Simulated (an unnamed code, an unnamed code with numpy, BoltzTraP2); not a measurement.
# AgRhO2: band edges, effective masses and transport, part 3 of 4

Aim: where do the bands of AgRhO2 have their extrema, how heavy are electrons and holes, and what Seebeck coefficient follows?

unnamed code; DFT LDA, scalar-relativistic, plane waves, PAW.

So far, gap on the ground-state mesh (eV): step 2 (a first look on a coarse mesh) 0.422; step 3 (rough relaxation) 0.510; step 4 (relaxation) 0.475; step 5 (tight relaxation) 0.475. The relaxed cell has a = 3.024, c = 18.342 Å (conventional setting).

## (8) Locating the extrema

Contents of input.yaml:

```yaml
crystal:
  lattice:
    - [1.5121814124, 0.8730583455, 6.1139531928]
    - [-1.5121814124, 0.8730583455, 6.1139531928]
    - [0.0, -1.746116691, 6.1139531928]
  atoms:
    - { symbol: Ag, position: [1.0, 0.0, 0.0] }
    - { symbol: Rh, position: [0.5, 0.5, 0.5] }
    - { symbol: O, position: [0.8874978778, 0.8874978778, 0.8874978778] }
    - { symbol: O, position: [0.1125021222, 0.1125021222, 0.1125021222] }
kpoints:
  mp_grid: { grid: [15, 15, 15] }
hamiltonian:
  xc: lda
scf:
  occupations: { method: gaussian, width: 0.01 }
  n_extra_bands: 10
output:
  eigenvalues: true
  eigenstates:
    kpoints:
      - [0.090028689, 0.41161093, 0.41161093]
      - [0.095428754, 0.406210865, 0.41161093]
      - [0.093146418, 0.414728659, 0.405375472]
      - [0.111861878, 0.433444119, 0.433444119]
      - [0.096051679, 0.409997075, 0.407201796]
      - [0.091642544, 0.40558794, 0.416020064]
      - [0.109285508, 0.423230904, 0.427049326]
      - [0.078408715, 0.392354111, 0.396172534]
      [... 49 more points cut here ...]
checkpoint:
  read: start.run
  write: ck
  compress: false
  write_wavefunctions: false
  write_every: 100000
```

Command:

```sh
$ dft run input.yaml --threads 2 --pin off --max-ram 5120MiB --backend cpu --events-out ev --progress --plain --runs-dir out
```

Numbers of over 12 decimals in the logs are rounded to 6 here.

Log:

```text
[...]
Crystal: 4 atoms, lattice volume = 48.431 Å³
Basis set: ecut = 420 eV, 939 PW (Γ), FFT grids on a1−a3, a2−a3, a3
Bands: 34, of which v1, the nominal top of the filled ones, is band 24 counted from 1 (23 counted from 0)
Symmetry: 12 space group operations
[...]
k-points: 344 of 3375
[...]
--- Band table (eV; the first three rows and the last of 344) ---
  k-point 0: bands = [... 20 lower, 10.9045, 12.3032, 12.3032, 13.0310, 15.6645, 17.1769, 17.1769, 19.6408, ... 6 higher]
  k-point 1: bands = [... 20 lower, 10.8316, 12.4381, 12.4955, 13.0559, 15.7272, 17.0019, 17.1392, 19.8728, ... 6 higher]
  k-point 2: bands = [... 20 lower, 10.8212, 12.6448, 12.8778, 13.1346, 15.8539, 16.6489, 17.0407, 20.4206, ... 6 higher]
  k-point 343: bands = [... 20 lower, 11.6629, 12.4644, 12.5446, 14.0368, 16.1933, 16.9571, 17.0415, 18.4743, ... 6 higher]
[key lines of the parts left out:]
SCF converged after 2 iterations
Free energy (F): -14844.580265 eV
Fermi energy:    14.374037 eV
```

It took 8.4 s on 2 threads of Intel Xeon Platinum 8375C at 2.90GHz (Ice Lake), shared host; peak memory 0.69 GiB.

## (9) Effective masses

Central differences along 13 directions give the curvature at each extremum. Two step lengths are used, which the caption names.

input.yaml, the sections that differ from step 8:

```yaml
output:
  eigenvalues: true
  eigenstates:
    kpoints:
      - [0.090440809, 0.411395691, 0.411395691]
      - [0.092366178, 0.409470322, 0.411395691]
      - [0.091552421, 0.412507304, 0.409172466]
      - [0.098225336, 0.419180218, 0.419180218]
      - [0.092588279, 0.410820278, 0.409823634]
      - [0.091016222, 0.409248221, 0.412967749]
      - [0.097306742, 0.415538741, 0.416900183]
      - [0.086297758, 0.404529758, 0.405891199]
      [... 151 more points cut here ...]
# crystal, kpoints, hamiltonian, scf, checkpoint: as in step 8
```

Log:

```text
[...]
Crystal: 4 atoms, lattice volume = 48.431 Å³
Basis set: ecut = 420 eV, 939 PW (Γ), FFT grids on a1−a3, a2−a3, a3
Bands: 34, of which v1, the nominal top of the filled ones, is band 24 counted from 1 (23 counted from 0)
Symmetry: 12 space group operations
[...]
k-points: 344 of 3375
[...]
SCF iter   2: F=-14844.580265 eV  HF=-14844.580265 eV  |F-HF|=1.80e-10  |Δ(HF+E_count)|=   1.02e-8  Δρ=7.97e-7  dr2=2.26e-10  ethr=1.00e-12  ⟨swp⟩=5.0  Hψ=40220  notcnv=0
SCF 1 converged in 2 iterations: F = -14844.580265 eV  dr2 = 2.26e-10
[...]
SCF converged after 2 iterations
Free energy (F): -14844.580265 eV
[...]
Internal energy: -14844.580265 eV  (E = F + TS)
E sigma→0 (E₀):  -14844.580265 eV
Fermi energy:    14.374037 eV
[...]
--- Band table (eV; the first three rows and the last of 344) ---
  k-point 0: bands = [... 20 lower, 10.9045, 12.3032, 12.3032, 13.0310, 15.6645, 17.1769, 17.1769, 19.6408, ... 6 higher]
  k-point 1: bands = [... 20 lower, 10.8316, 12.4381, 12.4955, 13.0559, 15.7272, 17.0019, 17.1392, 19.8728, ... 6 higher]
  k-point 2: bands = [... 20 lower, 10.8212, 12.6448, 12.8778, 13.1346, 15.8539, 16.6489, 17.0407, 20.4206, ... 6 higher]
  k-point 343: bands = [... 20 lower, 11.6629, 12.4644, 12.5446, 14.0368, 16.1933, 16.9571, 17.0415, 18.4743, ... 6 higher]
```

Wall time 9.3 s (2 threads); peak memory 0.7 GiB.

This step gave:

* gap: 0.4502 eV
* least direct gap at the extrema: 0.7519 eV

Principal masses from central differences at 0.008 and 0.03 1/Å; none where several bands meet, where no mass tensor could be fitted or where the gap at the point is too small for a parabola; further search points (duplicates, points on the flank of a listed extremum, points without a mass tensor) are left out. Band extrema:

| band | point | k1 | k2 | k3 | valleys in the zone | degeneracy | E - E_VBM (eV) | direct gap there (eV) | m1 (m_e) | m2 (m_e) | m3 (m_e) | DOS mass of one valley (m_e) | conductivity mass (m_e) | non-parabolicity (1/eV) |
| --- | --- | --- | --- | --- | --- | --- | --- | --- | --- | --- | --- | --- | --- | --- |
| conduction | (0.09,0.41,0.41) | 0.0904 | 0.4114 | 0.4114 | 6 | 1 | 0.4502 | 0.7519 | 0.284 | 0.479 | 0.736 | 0.465 | 0.431 | - |
| valence | (0,0.36,0.64) | 0.0046 | 0.3646 | -0.3577 | 6 | 1 | 0 | 2.218 | 1.27 | 1.43 | 8.09 | 2.45 | 1.86 | - |

Cartesian directions of the cell. Directional masses, by row:

| band | point | branch from the edge | offset from the edge (eV) | m along 100 (m_e) | m along 010 (m_e) | m along 001 (m_e) | m along 110 (m_e) | m along 101 (m_e) | m along 011 (m_e) | m along 111 (m_e) |
| --- | --- | --- | --- | --- | --- | --- | --- | --- | --- | --- |
| conduction | (0.09,0.41,0.41) | 1 | 0 | 0.401 | 0.575 | 0.367 | 0.36 | 0.501 | 0.533 | 0.474 |
| valence | (0,0.36,0.64) | 1 | 0 | 1.52 | 1.43 | 3.8 | 1.52 | 4.56 | 2.85 | 3.52 |

The refined gap is 0.450 eV, 24 meV under the value on the ground-state mesh, which misses an extremum.

## (10) Boltzmann transport at constant relaxation time

The bands are interpolated by star functions and summed on a fine mesh. With rigid bands and one relaxation time τ, the Seebeck coefficient is free of τ and the conductivities scale with it.

This step: DFT LDA, scalar-relativistic, plane waves, PAW (unnamed code with numpy post-processing).

Numbers from this step:

```yaml
hole_density_of_states_mass_at_300_k: 7.23 m_e, all valleys
electron_density_of_states_mass_at_300_k: 1.59 m_e, all valleys; rough where light
gap_used: 0.4502 eV
```

Rigid bands, constant relaxation time; rows that the mesh does not resolve are left out; y agrees with x. Transport, by row, the first 40 of 48 rows:

| T (K) | doping (cm^-3, + holes) | mu - E_VBM (eV) | S x (uV/K) | S z (uV/K) | sigma/tau x (1/(Ω m s)) | sigma/tau z (1/(Ω m s)) | kappa_e/tau x (W/(m K s)) | kappa_e/tau z (W/(m K s)) | S² sigma/tau x (W/(m K² s)) | S² sigma/tau z (W/(m K² s)) | R_H, B along z (cm³/C) | Lorenz number (1e-8 V²/K²) | conductivity mass (m_e) | minority/majority carriers | mean S with tau ~ 1/DOS (uV/K) |
| --- | --- | --- | --- | --- | --- | --- | --- | --- | --- | --- | --- | --- | --- | --- | --- |
| 300 | -1.00e21 | 0.6626 | -49.2 | -47.8 | 5.12e19 | 5.95e19 | 3.58e14 | 4.15e14 | 1.24e11 | 1.36e11 | -0.00545 | 2.33 | 0.522 | 3.60e-12 | -25.6 |
| 300 | -3.00e20 | 0.5444 | -99.9 | -98.4 | 1.66e19 | 1.97e19 | 1.07e14 | 1.26e14 | 1.66e11 | 1.91e11 | -0.0179 | 2.13 | 0.479 | 1.20e-9 | -66.5 |
| 300 | -1.00e20 | 0.4851 | -170.7 | -169.1 | 5.68e18 | 6.82e18 | 3.37e13 | 4.01e13 | 1.66e11 | 1.95e11 | -0.0533 | 1.97 | 0.465 | 3.50e-8 | -129.6 |
| 300 | -3.00e19 | 0.4422 | -264.2 | -262.7 | 1.72e18 | 2.08e18 | 9.76e12 | 1.16e13 | 1.20e11 | 1.43e11 | -0.177 | 1.88 | 0.459 | 6.10e-7 | -218.3 |
| 300 | -1.00e19 | 0.4103 | -355.7 | -354.3 | 5.76e17 | 6.95e17 | 3.22e12 | 3.83e12 | 7.29e10 | 8.73e10 | -0.529 | 1.85 | 0.457 | 6.20e-6 | -307.9 |
| 300 | -3.00e18 | 0.3779 | -458.3 | -456.9 | 1.73e17 | 2.09e17 | 9.64e11 | 1.15e12 | 3.64e10 | 4.36e10 | -1.76 | 1.85 | 0.457 | 7.30e-5 | -409.9 |
| 300 | -1.00e18 | 0.3492 | -552.2 | -551.1 | 5.78e16 | 6.97e16 | 3.33e11 | 3.86e11 | 1.76e10 | 2.12e10 | -5.28 | 1.89 | 0.457 | 6.60e-4 | -503.9 |
| 300 | -1.00e17 | 0.291 | -709.5 | -733.8 | 6.26e15 | 7.45e15 | 1.61e11 | 8.55e10 | 3.15e9 | 4.01e9 | -47.5 | 6.8 | - | 0.059 | -693.4 |
| 300 | 1.00e17 | 0.218 | 614.6 | 185.2 | 2.39e15 | 1.12e15 | 3.42e11 | 3.06e11 | 9.03e8 | 38400000 | 19.2 | 56 | - | 0.059 | -289.2 |
| 300 | 1.00e18 | 0.16 | 705.4 | 735 | 1.91e16 | 6.45e15 | 1.30e11 | 1.04e11 | 9.51e9 | 3.48e9 | 5.65 | 2.72 | 1.89 | 6.70e-4 | 652.4 |
| 300 | 3.00e18 | 0.1315 | 614.1 | 652.8 | 5.72e16 | 1.92e16 | 2.81e11 | 1.73e11 | 2.16e10 | 8.19e9 | 1.9 | 1.83 | 1.9 | 7.40e-5 | 589.9 |
| 300 | 1.00e19 | 0.1002 | 510.9 | 550.7 | 1.90e17 | 6.40e16 | 8.94e11 | 5.24e11 | 4.97e10 | 1.94e10 | 0.571 | 1.73 | 1.9 | 6.60e-6 | 489.9 |
| 300 | 3.00e19 | 0.0714 | 416.4 | 456.8 | 5.70e17 | 1.92e17 | 2.68e12 | 1.57e12 | 9.89e10 | 4.01e10 | 0.19 | 1.73 | 1.9 | 7.20e-7 | 395.8 |
| 300 | 1.00e20 | 0.0386 | 313.3 | 355.3 | 1.89e18 | 6.43e17 | 9.04e12 | 5.31e12 | 1.86e11 | 8.12e10 | 0.057 | 1.76 | 1.91 | 6.10e-8 | 292.7 |
| 300 | 3.00e20 | 0.0052 | 220.7 | 267.6 | 5.59e18 | 1.95e18 | 2.81e13 | 1.67e13 | 2.72e11 | 1.40e11 | 0.019 | 1.85 | 1.93 | 5.60e-9 | 199.8 |
| 300 | 1.00e21 | -0.0438 | 127.1 | 191.1 | 1.76e19 | 7.12e18 | 1.02e14 | 6.31e13 | 2.85e11 | 2.60e11 | 0.00572 | 2.1 | 2 | 2.50e-10 | 103 |
| 600 | -1.00e21 | 0.6506 | -94.6 | -91.8 | 4.99e19 | 5.77e19 | 6.45e14 | 7.36e14 | 4.46e11 | 4.86e11 | -0.00546 | 2.14 | 0.537 | 4.00e-6 | -54.2 |
| 600 | -3.00e20 | 0.5205 | -169.1 | -166.6 | 1.60e19 | 1.88e19 | 1.90e14 | 2.19e14 | 4.57e11 | 5.22e11 | -0.0181 | 1.96 | 0.5 | 1.70e-4 | -122.7 |
| 600 | -1.00e20 | 0.4417 | -252.4 | -250.4 | 5.46e18 | 6.46e18 | 6.47e13 | 7.35e13 | 3.48e11 | 4.05e11 | -0.0537 | 1.95 | 0.488 | 0.0023 | -203.4 |
| 600 | -3.00e19 | 0.3728 | -341.1 | -343.5 | 1.71e18 | 2.02e18 | 3.03e13 | 2.91e13 | 1.99e11 | 2.38e11 | -0.171 | 2.75 | 0.481 | 0.028 | -298.4 |
| 600 | -1.00e19 | 0.323 | -368.2 | -395.4 | 7.13e17 | 8.23e17 | 3.62e13 | 2.72e13 | 9.66e10 | 1.29e11 | -0.386 | 7.39 | - | 0.19 | -370 |
| 600 | -3.00e18 | 0.2935 | -307.7 | -383 | 4.53e17 | 4.97e17 | 5.00e13 | 3.61e13 | 4.29e10 | 7.29e10 | -0.525 | 16.2 | - | 0.57 | -402.8 |
| 600 | -1.00e18 | 0.2839 | -263.2 | -362.3 | 4.02e17 | 4.28e17 | 5.52e13 | 4.04e13 | 2.79e10 | 5.61e10 | -0.541 | 20.4 | - | 0.83 | -408.9 |
| 600 | -1.00e17 | 0.2795 | -237.9 | -348.9 | 3.84e17 | 4.01e17 | 5.75e13 | 4.26e13 | 2.17e10 | 4.88e10 | -0.538 | 22.5 | - | 0.98 | -410.5 |
| 600 | 1.00e17 | 0.2786 | -231.8 | -345.5 | 3.80e17 | 3.95e17 | 5.80e13 | 4.30e13 | 2.04e10 | 4.72e10 | -0.537 | 23 | - | 0.98 | -410.7 |
| 600 | 1.00e18 | 0.2742 | -202.8 | -328.7 | 3.64e17 | 3.72e17 | 6.02e13 | 4.53e13 | 1.50e10 | 4.02e10 | -0.526 | 25.1 | - | 0.83 | -411.2 |
| 600 | 3.00e18 | 0.2646 | -129.6 | -281.3 | 3.39e17 | 3.30e17 | 6.41e13 | 5.01e13 | 5.70e9 | 2.61e10 | -0.475 | 29.5 | - | 0.57 | -408 |
| 600 | 1.00e19 | 0.2357 | 133.6 | -47.6 | 3.32e17 | 2.66e17 | 6.54e13 | 6.09e13 | 5.92e9 | 6.02e8 | -0.167 | 34.4 | - | 0.19 | -346 |
| 600 | 3.00e19 | 0.1877 | 392.6 | 356.5 | 5.62e17 | 3.47e17 | 4.21e13 | 4.85e13 | 8.66e10 | 4.41e10 | 0.106 | 15 | 1.78 | 0.03 | -11.8 |
| 600 | 1.00e20 | 0.1257 | 384.7 | 443.6 | 1.67e18 | 9.55e17 | 2.87e13 | 2.76e13 | 2.47e11 | 1.88e11 | 0.0545 | 3.3 | 1.98 | 0.0028 | 289.7 |
| 600 | 3.00e20 | 0.0654 | 301.3 | 370.7 | 4.90e18 | 2.87e18 | 5.35e13 | 3.99e13 | 4.45e11 | 3.95e11 | 0.019 | 1.93 | 2 | 2.90e-4 | 263.8 |
| 600 | 1.00e21 | -0.0094 | 204.6 | 271 | 1.57e19 | 1.03e19 | 1.69e14 | 1.19e14 | 6.59e11 | 7.58e11 | 0.00569 | 1.82 | 2.02 | 2.00e-5 | 173.9 |
| 900 | -1.00e21 | 0.6291 | -132.6 | -128.8 | 4.81e19 | 5.51e19 | 8.88e14 | 9.88e14 | 8.46e11 | 9.14e11 | -0.00547 | 2.03 | 0.559 | 6.30e-4 | -81.9 |
| 900 | -3.00e20 | 0.4822 | -213 | -210.6 | 1.55e19 | 1.80e19 | 3.14e14 | 3.40e14 | 7.05e11 | 8.00e11 | -0.0178 | 2.19 | 0.524 | 0.014 | -162.2 |
| 900 | -1.00e20 | 0.3896 | -265.3 | -271.2 | 6.09e18 | 7.04e18 | 2.47e14 | 2.37e14 | 4.29e11 | 5.17e11 | -0.0442 | 4.23 | - | 0.12 | -236.1 |
| 900 | -3.00e19 | 0.3332 | -242.2 | -270 | 3.46e18 | 3.88e18 | 3.26e14 | 2.99e14 | 2.03e11 | 2.83e11 | -0.0689 | 9.77 | - | 0.49 | -279.8 |
| 900 | -1.00e19 | 0.3142 | -207.9 | -248.6 | 2.95e18 | 3.24e18 | 3.67e14 | 3.39e14 | 1.28e11 | 2.00e11 | -0.0735 | 13 | - | 0.79 | -290.5 |
| 900 | -3.00e18 | 0.3075 | -191.3 | -237 | 2.81e18 | 3.05e18 | 3.82e14 | 3.54e14 | 1.03e11 | 1.71e11 | -0.0739 | 14.3 | - | 0.93 | -293.3 |
| 900 | -1.00e18 | 0.3055 | -186.1 | -233.3 | 2.77e18 | 3.00e18 | 3.86e14 | 3.59e14 | 9.60e10 | 1.63e11 | -0.0739 | 14.7 | - | 0.98 | -294 |
| 900 | -1.00e17 | 0.3047 | -183.7 | -231.5 | 2.76e18 | 2.98e18 | 3.88e14 | 3.61e14 | 9.30e10 | 1.60e11 | -0.0738 | 14.9 | - | 1 | -294.3 |

Mean of the diagonal. Table of Seebeck coefficient by p-type doping:

| p-type doping (cm^-3) | 300 K (μV/K) | 600 K (μV/K) | 900 K (μV/K) |
| --- | --- | --- | --- |
| 1.0e17 | 472 | -270 | -199 |
| 1.0e18 | 715 | -245 | -197 |
| 3.0e18 | 627 | -180 | -192 |
| 1.0e19 | 524 | 73.2 | -172 |
| 3.0e19 | 430 | 380 | -107 |
| 1.0e20 | 327 | 404 | 126 |
| 3.0e20 | 236 | 324 | 302 |
| 1.0e21 | 148 | 227 | 262 |

The density of states by energy, zero at the valence-band maximum; read off at these points:

energy (eV), density of states (states/eV/cell) and a bar:
```
    -1.50       2.41 #########
    -1.40       3.45 ############
    -1.30       3.66 #############
    -1.20       3.88 ##############
    -1.10       3.99 ##############
    -1.08       4.00 ##############
    -1.00       3.31 ############
    -0.90       2.97 ###########
    -0.80       4.81 #################
    -0.72       8.34 ##############################
    -0.70       7.74 ############################
    -0.60       3.28 ############
    -0.50       5.66 ####################
    -0.44       7.31 ##########################
    -0.40       6.32 #######################
    -0.30       2.90 ##########
    -0.20       2.10 ########
    -0.10       1.24 ####
     0.00       0.36 #
     0.10       0.00 
     0.20       0.00 
     0.30       0.00 
     0.40       0.00 
     0.50       0.15 #
     0.60       0.28 #
     0.70       0.41 #
     0.80       0.55 ##
     0.90       0.69 ##
     1.00       0.95 ###
     1.10       1.08 ####
     1.20       1.14 ####
     1.30       1.25 #####
     1.40       1.38 #####
     1.50       1.40 #####
     1.60       1.72 ######
     1.64       2.05 #######
     1.70       1.87 #######
     1.80       1.45 #####
     1.90       1.13 ####
```

The hot, lightly doped rows show conduction by both carriers. Its onset is set by the gap, which a semilocal level does not get right.

Settings: bands on 18×18×18 points, 3230 star functions (5 a point), sums on 120×120×120; no shift of the gap.

The thermal density-of-states mass of electrons, 1.6 mₑ, agrees with 1.5 mₑ from the curvature and the valley count.

[end of part 3 of 4]

[Launcher and loader lines and one remark on files are left out of these logs.]

[Logs are printed without paths, hosts, clocks, repeated set-up lines and the standing remarks that a program may print on its own settings, such as how far it seeks lower states.]

[Hosts, paths, dates, database ids (printed as entryN), source tags and the programs' standing remarks are cut or masked in the printed files.]
